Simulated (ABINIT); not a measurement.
# K2S (Fm-3m): G0W0 in ABINIT against the k mesh

How does the gap of K2S (Fm-3m) converge in the k mesh?

Program: ABINIT 10.8.3. Level of theory: PBE and many-body steps on it, plane waves. Results are calculated unless marked as measured.

## Step 1: Set-up

It takes space group Fm-3m (No. 225, cubic). Conventional cell: a = 7.391 Å, b = 7.391 Å, c = 7.391 Å, α = 90.00°, β = 90.00°, γ = 90.00°. K has 4 S at 3.20 Å nearest. S has 8 K at 3.20 Å nearest. Farther neighbours and most contacts between anions are not listed.

The cell and positions come from the Crystallography Open Database and are kept as given unless a step says otherwise.

## Step 2: Empty states on the mesh, 2×2×2 mesh, 192 bands

This step: ABINIT 10.8.3; DFT, PBE, plane waves, norm-conserving pseudopotentials.

The sums over transitions need many empty states on a uniform mesh; this step solves for them.

run.abi reads:

```
acell 3*1.0 Angstrom
rprim 
  -0.000000000000 3.695500000000 3.695500000000
  3.695500000000 -0.000000000000 3.695500000000
  3.695500000000 3.695500000000 -0.000000000000
ntypat 2
znucl 19 16
natom 3
typat 1 1 2
xred 
  0.250000000000 0.250000000000 0.250000000000
  0.750000000000 0.750000000000 0.750000000000
  0.000000000000 0.000000000000 0.000000000000
pp_dirpath "pseudos"
pseudos "K.upf, S.upf"
ecut 33
ngkpt 2 2 2
nshiftk 1
shiftk 0 0 0
kptopt 1
chksymbreak 0
iscf -2
irdden 1
istwfk *1
nband 192
nbdbuf 16
tolwfr 1e-09
nstep 60
prtvol 0
indata_prefix "in"
outdata_prefix "out"
tmpdata_prefix "tmp"
```

Launch:

```console
$ OMP_NUM_THREADS=1 mpirun -n 4 abinit run.abi > log
```

Numbers of over 12 decimals in the logs are rounded to 6 here.

Log:

```text
.Version 10.8.3 of ABINIT. v10.8.2 released Aug 2026.

 Symmetries : space group Fm -3 m (#225); Bravais cF (face-center cubic)
[... echo of the input left out ...]
== DATASET  1 ==================================================================
-   mpi_nproc: 4, omp_nthreads: 1 (-1 if OMP is not activated)
-    --> not optimal distribution: autoparal keyword recommended in input file <--

--- !DatasetInfo
iteration_state: {dtset: 1, }
dimensions: {natom: 3, nkpt: 3, mband: 192, nsppol: 1, nspinor: 1, nspden: 1, mpw: 6218, }
cutoff_energies: {ecut:  33.0, pawecutdg:  -1.0, }
[...]
2.81876    2.84835    2.84835    2.84835    2.87367    2.87367    2.87367    2.88379
   2.88379    2.93826    2.93826    2.93941    2.93941    2.93941    3.04714    3.05226
 prteigrs : prtvol=0 or 1, do not print more k-points.

== END DATASET(S) ==============================================================
================================================================================

 -outvars: echo values of variables after computation  --------
            nband         192
             nkpt           3
          spgroup         225
 [... the other variables as echoed above ...]

 Calculation completed.
```

Elapsed: 45 s, on 4 MPI ranks of Arm Neoverse V2, shared host; peak memory 0.39 GiB; 3 min of CPU time.

Numbers from this step:

* gap: 2.395 eV
* k of the valence top: 0.5, 0.5, 0
* k of the conduction bottom: 0, 0, 0
* least direct gap: 2.597 eV
* k points computed: 3
* lowest point of the top converged band, above the valence top: 73.9178 eV

On this mesh the gap is 2.395 eV.

The density comes from a self-consistent run that is not shown.

## Step 3: Empty states on the mesh, 1×1×1 mesh, 57 bands

Changes to run.abi since step 2:

```diff
@@ -16,3 +16,3 @@
 ecut 33
-ngkpt 2 2 2
+ngkpt 1 1 1
 nshiftk 1
@@ -24,4 +24,4 @@
 istwfk *1
-nband 192
-nbdbuf 16
+nband 57
+nbdbuf 4
 tolwfr 1e-09
```

Log:

```text
.Version 10.8.3 of ABINIT. v10.8.2 released Aug 2026.

 Symmetries : space group Fm -3 m (#225); Bravais cF (face-center cubic)
[... echo of the input left out ...]
== DATASET  1 ==================================================================
-   mpi_nproc: 4, omp_nthreads: 1 (-1 if OMP is not activated)
-    --> not optimal distribution: autoparal keyword recommended in input file <--

--- !DatasetInfo
iteration_state: {dtset: 1, }
dimensions: {natom: 3, nkpt: 1, mband: 57, nsppol: 1, nspinor: 1, nspden: 1, mpw: 6183, }
cutoff_energies: {ecut:  33.0, pawecutdg:  -1.0, }
[...]
kpt#   1, nband= 57, wtk=  1.00000, kpt=  0.0000  0.0000  0.0000 (reduced coord)
[...]
0.75415    0.75415    0.87488    0.87488    0.91997    0.97092    0.97092    1.02602
   1.02602    1.02602    1.03589    1.03589    1.03589    1.04279    1.04279    1.04279
   1.07462

== END DATASET(S) ==============================================================
================================================================================

 -outvars: echo values of variables after computation  --------
            nband          57
             nkpt           1
          spgroup         225
 [... the other variables as echoed above ...]

 Calculation completed.
```

The job ended after 10 s (4 MPI ranks; peak memory 0.29 GiB; 40 s of CPU time).

Numbers from this step:

* gap: 2.597 eV
* k of the valence top: 0, 0, 0
* k of the conduction bottom: 0, 0, 0
* least direct gap: 2.597 eV
* k points computed: 1
* lowest point of the top converged band, above the valence top: 26.71 eV

On this mesh the gap is 2.597 eV.

## Step 4: Empty states on the mesh, 4×4×4 mesh, 57 bands

Changes to run.abi since step 3:

```diff
@@ -16,3 +16,3 @@
 ecut 33
-ngkpt 1 1 1
+ngkpt 4 4 4
 nshiftk 1
```

Log:

```text
.Version 10.8.3 of ABINIT. v10.8.2 released Aug 2026.

 Symmetries : space group Fm -3 m (#225); Bravais cF (face-center cubic)
[... echo of the input left out ...]
== DATASET  1 ==================================================================
-   mpi_nproc: 4, omp_nthreads: 1 (-1 if OMP is not activated)

--- !DatasetInfo
iteration_state: {dtset: 1, }
dimensions: {natom: 3, nkpt: 8, mband: 57, nsppol: 1, nspinor: 1, nspden: 1, mpw: 6218, }
cutoff_energies: {ecut:  33.0, pawecutdg:  -1.0, }
[...]
0.75415    0.75415    0.87488    0.87488    0.91997    0.97092    0.97092    1.02602
   1.02602    1.02602    1.03589    1.03589    1.03589    1.04279    1.04279    1.04279
   1.07462
 prteigrs : prtvol=0 or 1, do not print more k-points.

== END DATASET(S) ==============================================================
================================================================================

 -outvars: echo values of variables after computation  --------
            nband          57
             nkpt           8
          spgroup         225
 [... the other variables as echoed above ...]

 Calculation completed.
```

It took 17 s on 4 MPI ranks; peak memory 0.34 GiB.

This step gave:

```
gap                                                           : 2.395 eV
k of the valence top                                          : 0.5, 0.5, 0
k of the conduction bottom                                    : 0, 0, 0
least direct gap                                              : 2.597 eV
k points computed                                             : 8
lowest point of the top converged band, above the valence top : 26.15 eV
```

On this mesh the gap is 2.395 eV.

## Step 5: Screening, 1×1×1 mesh, 53 bands, screening to 106.1 eV

The RPA dielectric matrix is built and inverted for each q.

This step: RPA screening on PBE, plane waves, norm-conserving pseudopotentials.

Changes to run.abi since step 4:

```diff
@@ -16,3 +16,3 @@
 ecut 33
-ngkpt 4 4 4
+ngkpt 1 1 1
 nshiftk 1
@@ -21,10 +21,11 @@
 chksymbreak 0
-iscf -2
-irdden 1
 istwfk *1
-nband 57
-nbdbuf 4
-tolwfr 1e-09
-nstep 60
-prtvol 0
+occopt 1
+irdwfk 1
+optdriver 3
+nband 53
+ecuteps 3.9
+inclvkb 2
+awtr 1
+symchi 1
 indata_prefix "in"
```

Log:

```text
.Version 10.8.3 of ABINIT. v10.8.2 released Aug 2026.

 Symmetries : space group Fm -3 m (#225); Bravais cF (face-center cubic)
[... echo of the input left out ...]
== DATASET  1 ==================================================================
-   mpi_nproc: 4, omp_nthreads: 1 (-1 if OMP is not activated)

--- !DatasetInfo
iteration_state: {dtset: 1, }
dimensions: {natom: 3, nkpt: 1, mband: 53, nsppol: 1, nspinor: 1, nspden: 1, mpw: 6183, }
cutoff_energies: {ecut:  33.0, pawecutdg:  -1.0, }
electrons: {nelect:   2.40000000E+01, charge:   0.00000000E+00, occopt:   1.00000000E+00, tsmear:   1.00000000E-02, }

 SCREENING: Calculation of the susceptibility and dielectric matrices

 Based on a program developped by R.W. Godby, V. Olevano, G. Onida, and L. Reining.
 Incorporated in ABINIT by V. Olevano, G.-M. Rignanese, and M. Torrent.
.Using double precision arithmetic ; gwpc =  8

[... cell and pseudopotentials left out ...]
--------------------------------------------------------------------------------

 ==== K-mesh for the wavefunctions ====
 Number of points in the irreducible wedge :     1
[... list of points left out ...]
 Together with 48 symmetry operations and time-reversal symmetry
 yields     1 points in the full Brillouin Zone.

 ==== Q-mesh for the screening function ====
 Number of points in the irreducible wedge :     1
[... list of points left out ...]
 Together with 48 symmetry operations and time-reversal symmetry
 yields     1 points in the full Brillouin Zone.

 setmesh: FFT mesh size selected  =    36x   36x   36
          total number of points  =        46656

 vcoul_init : cutoff-mode = AUXILIARY_FUNCTION
 q-points for optical limit:   1
     1)      0.000010    0.000020    0.000030

- screening: taking advantage of time-reversal symmetry
- Maximum band index for partially occupied states nbvw = 12
- Remaining bands to be divided among processors   nbcw = 41
- Number of bands treated by each node ~10

 Number of electrons calculated from density =   24.0000; Expected =   24.0000
 average of density, n =  0.035234
 r_s =    1.8923
 omega_plasma =   18.1067 [eV]

 calculating chi0 at frequencies [eV] :
  1    0.000000E+00    0.000000E+00
  2    0.000000E+00    1.810665E+01

--------------------------------------------------------------------------------
  q-point number  1        q = ( 0.000000, 0.000000, 0.000000) [r.l.u.]
--------------------------------------------------------------------------------
[... chi0 elements left out ...]
 For q-point:  0.000010 0.000020 0.000030
  dielectric constant =   7.7215
  dielectric constant without local fields =   9.8812

  Average fulfillment of the sum rule on Im[epsilon] for q-point    1 :     48.10  [%]
[... wings left out ...]
== END DATASET(S) ==============================================================
================================================================================

 -outvars: echo values of variables after computation  --------
           etotal      0.0000000000E+00
            nband          53
             nkpt           1
          spgroup         225
 [... the other variables as echoed above ...]

 Calculation completed.
```

Wall time 2.6 s (4 MPI ranks); peak memory 0.14 GiB.

Numbers from this step:

* ε∞ with local fields, on this mesh, along the program's q direction: 7.721
* the same without local fields: 9.881
* plasma frequency: 18.11 eV
* plane waves in the screening matrix: 259

Local fields lower ε∞ by 22 %. On a Γ-centred mesh this coarse the value itself is usually too large, while a short band sum pulls it down.

## Step 6: 1×1×1

This step: G0W0 on PBE, plane waves, norm-conserving pseudopotentials.

Changes to run.abi since step 5:

```diff
@@ -24,8 +24,15 @@
 irdwfk 1
-optdriver 3
+optdriver 4
 nband 53
+gwcalctyp 0
+ecutsigx 33
+symsigma 1
+nkptgw 1
+kptgw 
+  0.0000000000 0.0000000000 0.0000000000
+bdgw 
+  10 15
 ecuteps 3.9
-inclvkb 2
-awtr 1
-symchi 1
+irdscr 1
+ppmodel 1
 indata_prefix "in"
```

Log:

```text
.Version 10.8.3 of ABINIT. v10.8.2 released Aug 2026.

 Symmetries : space group Fm -3 m (#225); Bravais cF (face-center cubic)
[... echo of the input left out ...]
== DATASET  1 ==================================================================
-   mpi_nproc: 4, omp_nthreads: 1 (-1 if OMP is not activated)

--- !DatasetInfo
iteration_state: {dtset: 1, }
dimensions: {natom: 3, nkpt: 1, mband: 53, nsppol: 1, nspinor: 1, nspden: 1, mpw: 6183, }
cutoff_energies: {ecut:  33.0, pawecutdg:  -1.0, }
electrons: {nelect:   2.40000000E+01, charge:   0.00000000E+00, occopt:   1.00000000E+00, tsmear:   1.00000000E-02, }

 SIGMA: Calculation of the GW corrections

 Based on a program developped by R.W. Godby, V. Olevano, G. Onida, and L. Reining.
 Incorporated in ABINIT by V. Olevano, G.-M. Rignanese, and M. Torrent.
.Using double precision arithmetic ; gwpc =  8

[... cell and pseudopotentials left out ...]
--------------------------------------------------------------------------------

 ==== K-mesh for the wavefunctions ====
 Number of points in the irreducible wedge :     1
[... list of points left out ...]
 Together with 48 symmetry operations and time-reversal symmetry
 yields     1 points in the full Brillouin Zone.

 ==== Q-mesh for screening function ====
 Number of points in the irreducible wedge :     1
[... list of points left out ...]
 Together with 48 symmetry operations and time-reversal symmetry
 yields     1 points in the full Brillouin Zone.

 vcoul_init : cutoff-mode = AUXILIARY_FUNCTION
 q-points for optical limit:   1
     1)      0.000010    0.000020    0.000030
 setmesh: FFT mesh size selected  =    54x   54x   54
          total number of points  =       157464

 Number of electrons calculated from density =   24.0000; Expected =   24.0000
 average of density, n =  0.035234
 r_s =    1.8923
 omega_plasma =   18.1067 [eV]

 === KS Band Gaps ===
  >>>> For spin  1
   Minimum direct gap =   2.5968 [eV], located at k-point      :   0.0000  0.0000  0.0000
   Fundamental gap    =   2.5968 [eV], Top of valence bands at :   0.0000  0.0000  0.0000
                                       Bottom of conduction at :   0.0000  0.0000  0.0000
 SIGMA fundamental parameters:
 PLASMON POLE MODEL  1
 number of plane-waves for SigmaX                 6183
 number of plane-waves for SigmaC and W            259
 number of plane-waves for wavefunctions          6183
 number of bands                                    53
 number of independent spin polarizations            1
 number of spinorial components                      1
 number of k-points in IBZ                           1
 number of q-points in IBZ                           1
 number of symmetry operations                      48
 number of k-points in BZ                            1
 number of q-points in BZ                            1
 number of frequencies for dSigma/dE                 9
 frequency step for dSigma/dE [eV]                0.25
 number of omega for Sigma on real axis              0
 max omega for Sigma on real axis  [eV]           0.00
 zcut for avoiding poles [eV]                     0.10

 EPSILON^-1 parameters (SCR file):
 dimension of the eps^-1 matrix on file            259
 dimension of the eps^-1 matrix used               259
 number of plane-waves for wavefunctions          6183
 number of bands                                    53
 number of q-points in IBZ                           1
 number of frequencies                               2
 number of real frequencies                          1
 number of imag frequencies                          1

 matrix elements of self-energy operator (all in [eV])

 Perturbative Calculation

--- !SelfEnergy_ee
iteration_state: {dtset: 1, }
kpoint     : [   0.000,    0.000,    0.000, ]
spin       : 1
KS_gap     :    2.597
QP_gap     :    2.555
Delta_QP_KS:   -0.041
data: !SigmaeeData |
     Band     E0 <VxcDFT>   SigX SigC(E0)      Z dSigC/dE  Sig(E)    E-E0       E
       10   1.479 -11.675 -16.036   3.952   0.719  -0.391 -11.969  -0.293   1.185
       11   1.479 -11.675 -16.036   3.952   0.719  -0.391 -11.969  -0.293   1.185
       12   1.479 -11.675 -16.036   3.952   0.719  -0.391 -11.969  -0.293   1.185
       13   4.075  -6.084  -2.161  -4.365   0.757  -0.321  -6.418  -0.335   3.741
       14   7.147  -8.860  -3.695  -4.230   0.753  -0.327  -8.156   0.704   7.851
       15   7.147  -8.860  -3.695  -4.230   0.753  -0.327  -8.156   0.704   7.851

 New Fermi energy :        9.051089E-02 Ha ,    2.462927E+00 eV

 === QP Band Gaps ===
  >>>> For spin  1
   Minimum direct gap =   2.5554 [eV], located at k-point      :   0.0000  0.0000  0.0000
   Fundamental gap    =   2.5554 [eV], Top of valence bands at :   0.0000  0.0000  0.0000
                                       Bottom of conduction at :   0.0000  0.0000  0.0000

== END DATASET(S) ==============================================================
================================================================================

 -outvars: echo values of variables after computation  --------
           etotal      0.0000000000E+00
            nband          53
             nkpt           1
          spgroup         225
 [... the other variables as echoed above ...]

 Calculation completed.
```

It took 2.7 s on 4 MPI ranks; peak memory 0.18 GiB.

Numbers from this step:

- G0W0 gap on the points computed: 2.556 eV
- starting gap on the mesh: 2.597 eV
- k of the valence top: 0, 0, 0
- k of the conduction bottom: 0, 0, 0
- Z at the valence top: 0.719
- Z at the conduction bottom: 0.757
- least direct G0W0 gap on the computed points: 2.556 eV

## Step 7: Screening, 2×2×2 mesh, 53 bands, screening to 106.1 eV

This step: RPA screening on PBE, plane waves, norm-conserving pseudopotentials.

Changes to run.abi since step 6:

```diff
@@ -16,3 +16,3 @@
 ecut 33
-ngkpt 1 1 1
+ngkpt 2 2 2
 nshiftk 1
@@ -24,15 +24,8 @@
 irdwfk 1
-optdriver 4
+optdriver 3
 nband 53
-gwcalctyp 0
-ecutsigx 33
-symsigma 1
-nkptgw 1
-kptgw 
-  0.0000000000 0.0000000000 0.0000000000
-bdgw 
-  10 15
 ecuteps 3.9
-irdscr 1
-ppmodel 1
+inclvkb 2
+awtr 1
+symchi 1
 indata_prefix "in"
```

Log:

```text
.Version 10.8.3 of ABINIT. v10.8.2 released Aug 2026.

 Symmetries : space group Fm -3 m (#225); Bravais cF (face-center cubic)
[... echo of the input left out ...]
== DATASET  1 ==================================================================
-   mpi_nproc: 4, omp_nthreads: 1 (-1 if OMP is not activated)

--- !DatasetInfo
iteration_state: {dtset: 1, }
dimensions: {natom: 3, nkpt: 3, mband: 53, nsppol: 1, nspinor: 1, nspden: 1, mpw: 6218, }
cutoff_energies: {ecut:  33.0, pawecutdg:  -1.0, }
electrons: {nelect:   2.40000000E+01, charge:   0.00000000E+00, occopt:   1.00000000E+00, tsmear:   1.00000000E-02, }

 SCREENING: Calculation of the susceptibility and dielectric matrices

 Based on a program developped by R.W. Godby, V. Olevano, G. Onida, and L. Reining.
 Incorporated in ABINIT by V. Olevano, G.-M. Rignanese, and M. Torrent.
.Using double precision arithmetic ; gwpc =  8

[... cell and pseudopotentials left out ...]
--------------------------------------------------------------------------------

 ==== K-mesh for the wavefunctions ====
 Number of points in the irreducible wedge :     3
[... list of points left out ...]
 Together with 48 symmetry operations and time-reversal symmetry
 yields     8 points in the full Brillouin Zone.

 ==== Q-mesh for the screening function ====
 Number of points in the irreducible wedge :     3
[... list of points left out ...]
 Together with 48 symmetry operations and time-reversal symmetry
 yields     8 points in the full Brillouin Zone.

 setmesh: FFT mesh size selected  =    36x   36x   36
          total number of points  =        46656

 vcoul_init : cutoff-mode = AUXILIARY_FUNCTION
 q-points for optical limit:   1
     1)      0.000010    0.000020    0.000030

- screening: taking advantage of time-reversal symmetry
- Maximum band index for partially occupied states nbvw = 12
- Remaining bands to be divided among processors   nbcw = 41
- Number of bands treated by each node ~10

 Number of electrons calculated from density =   24.0000; Expected =   24.0000
 average of density, n =  0.035234
 r_s =    1.8923
 omega_plasma =   18.1067 [eV]

 calculating chi0 at frequencies [eV] :
  1    0.000000E+00    0.000000E+00
  2    0.000000E+00    1.810665E+01

--------------------------------------------------------------------------------
  q-point number  1        q = ( 0.000000, 0.000000, 0.000000) [r.l.u.]
--------------------------------------------------------------------------------
[... chi0 elements left out ...]
 For q-point:  0.000010 0.000020 0.000030
  dielectric constant =   3.5004
  dielectric constant without local fields =   4.2826

  Average fulfillment of the sum rule on Im[epsilon] for q-point    1 :     48.64  [%]
[... wings left out ...]
  q-point number  2        q = ( 0.500000, 0.000000, 0.000000) [r.l.u.]
--------------------------------------------------------------------------------
[... chi0 elements left out ...]
  Average fulfillment of the sum rule on Im[epsilon] for q-point    2 :     58.47  [%]

 [... 1 further q-points ...]
```

Wall time 4.2 s (4 MPI ranks); peak memory 0.65 GiB; 16 s of CPU time.

Numbers from this step:

```yaml
eps_infinity_with_local_fields_on_this_mesh_along_the_program_s_q_direction: 3.500
the_same_without_local_fields: 4.283
plasma_frequency: 18.11 eV
plane_waves_in_the_screening_matrix: 259
```

[end of part 1 of 2]

[Paths, hosts, dates, memory and timing lines, banners, echoed tables and standing remarks are left out of the program output.]

[Logs are printed without paths, hosts, clocks, repeated set-up lines and the standing remarks that a program may print on its own settings, such as how far it seeks lower states.]

[Runs of the session that timed out or met a known fault of the program may be left out.]

[Hosts, paths, dates, database ids (printed as entryN), source tags and the programs' standing remarks are cut or masked in the printed files.]

[G0W0 gaps are taken among the corrected bands and points alone; a level outside them can change the order at an edge.]

[Where the unnamed code stands beside ABINIT at settings called matched, ABINIT's density can come from a denser mesh and the files from another edition; pairs whose starting gaps differed by over 0.03 eV were left out, so agreement reads better than it is.]
